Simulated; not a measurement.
# HfC (Fm-3m): energy less the reference against strain, fitted and tested on a withheld row

The database entry behind the starting cell differs from later determinations by our own check (about 0.2 % long), so it need not match the best structure at ambient conditions.

System: HfC (Fm-3m), 1 C and 1 Hf in the cell. From the study “HfC (Fm-3m): modes against biaxial strain in the (111) plane”.

Method: DFT PBEsol, scalar-relativistic, plane waves, PAW; PAW set soft_1. Settings shared by all rows: cutoff 420 eV, 16×16×16 k-mesh. Spin-orbit coupling is left out, which can matter for the heavy elements here. The PAW files were made for PBE; the program adapts parts of them to the functional of the run, but their partial waves stay those of PBE, an approximation that was not tested in this session. Only the zone centre was solved, so an instability at another wavevector cannot show here.

Stress is positive in compression; energies are extrapolated to zero smearing, and E0 is that at rest; the edges not held and the atoms are relaxed in each cell; all runs use 16×16×16 k points and Methfessel-Paxton smearing of 0.2 eV.

Results; the value marked ? is withheld:

| strain (%) | energy less the reference (meV/atom) |
| --- | --- |
| -4 | 71.03 |
| -3 | ? |
| -2 | 16.93 |
| -1 | 4.13 |
| 0 | 0.00 |
| 1 | 3.94 |
| 2 | 15.50 |
| 3 | 34.32 |
| 4 | 60.09 |

Q: Choose a law, fit it, and give the withheld energy less the reference (strain = -3 %).

**Law.** Counted from rest, the energy starts with the square of the strain, and a cubic term holds the first anharmonic part. In symbols, E = c2 x² + c3 x³, x in %, with energy less the reference in meV/atom.

**Fit.** Least squares on 7 rows gives c2 = 4.0917 and c3 = -0.086117.

| strain (%) | computed | fit | computed − fit |
| --- | --- | --- | --- |
| -4 | 71.03 | 70.979 | 0.051 |
| -2 | 16.93 | 17.056 | -0.126 |
| -1 | 4.13 | 4.178 | -0.048 |
| 1 | 3.94 | 4.006 | -0.066 |
| 2 | 15.50 | 15.678 | -0.178 |
| 3 | 34.32 | 34.500 | -0.180 |
| 4 | 60.09 | 59.956 | 0.134 |

The cubic term is negative, so stretching costs less than compression of the same size.

**Prediction.** At strain = -3 % the law predicts 39.150 meV/atom. The computed value is 39.02 meV/atom, 0.130 below the prediction. The row lies between fitted rows, so this is an interpolation. The miss is about equal to the rms residual of the fit, 0.124.

Wall times in the study that this comes from, which may hold more runs than are used here (PBEsol, HfC, 2 atoms, k-mesh 16×16×16, cutoff 420 eV), all on 4 threads of Intel Xeon at 2.50GHz (Skylake/Cascade Lake), shared host:

| run | runs | wall time |
| --- | --- | --- |
| cell relaxation | 10 | 16 to 57 s each |
| DFPT phonons | 9 | 41 s to 1.7 min each |

[Hosts, paths, dates, database ids (printed as entryN), source tags and the programs' standing remarks are cut or masked in the printed files.]
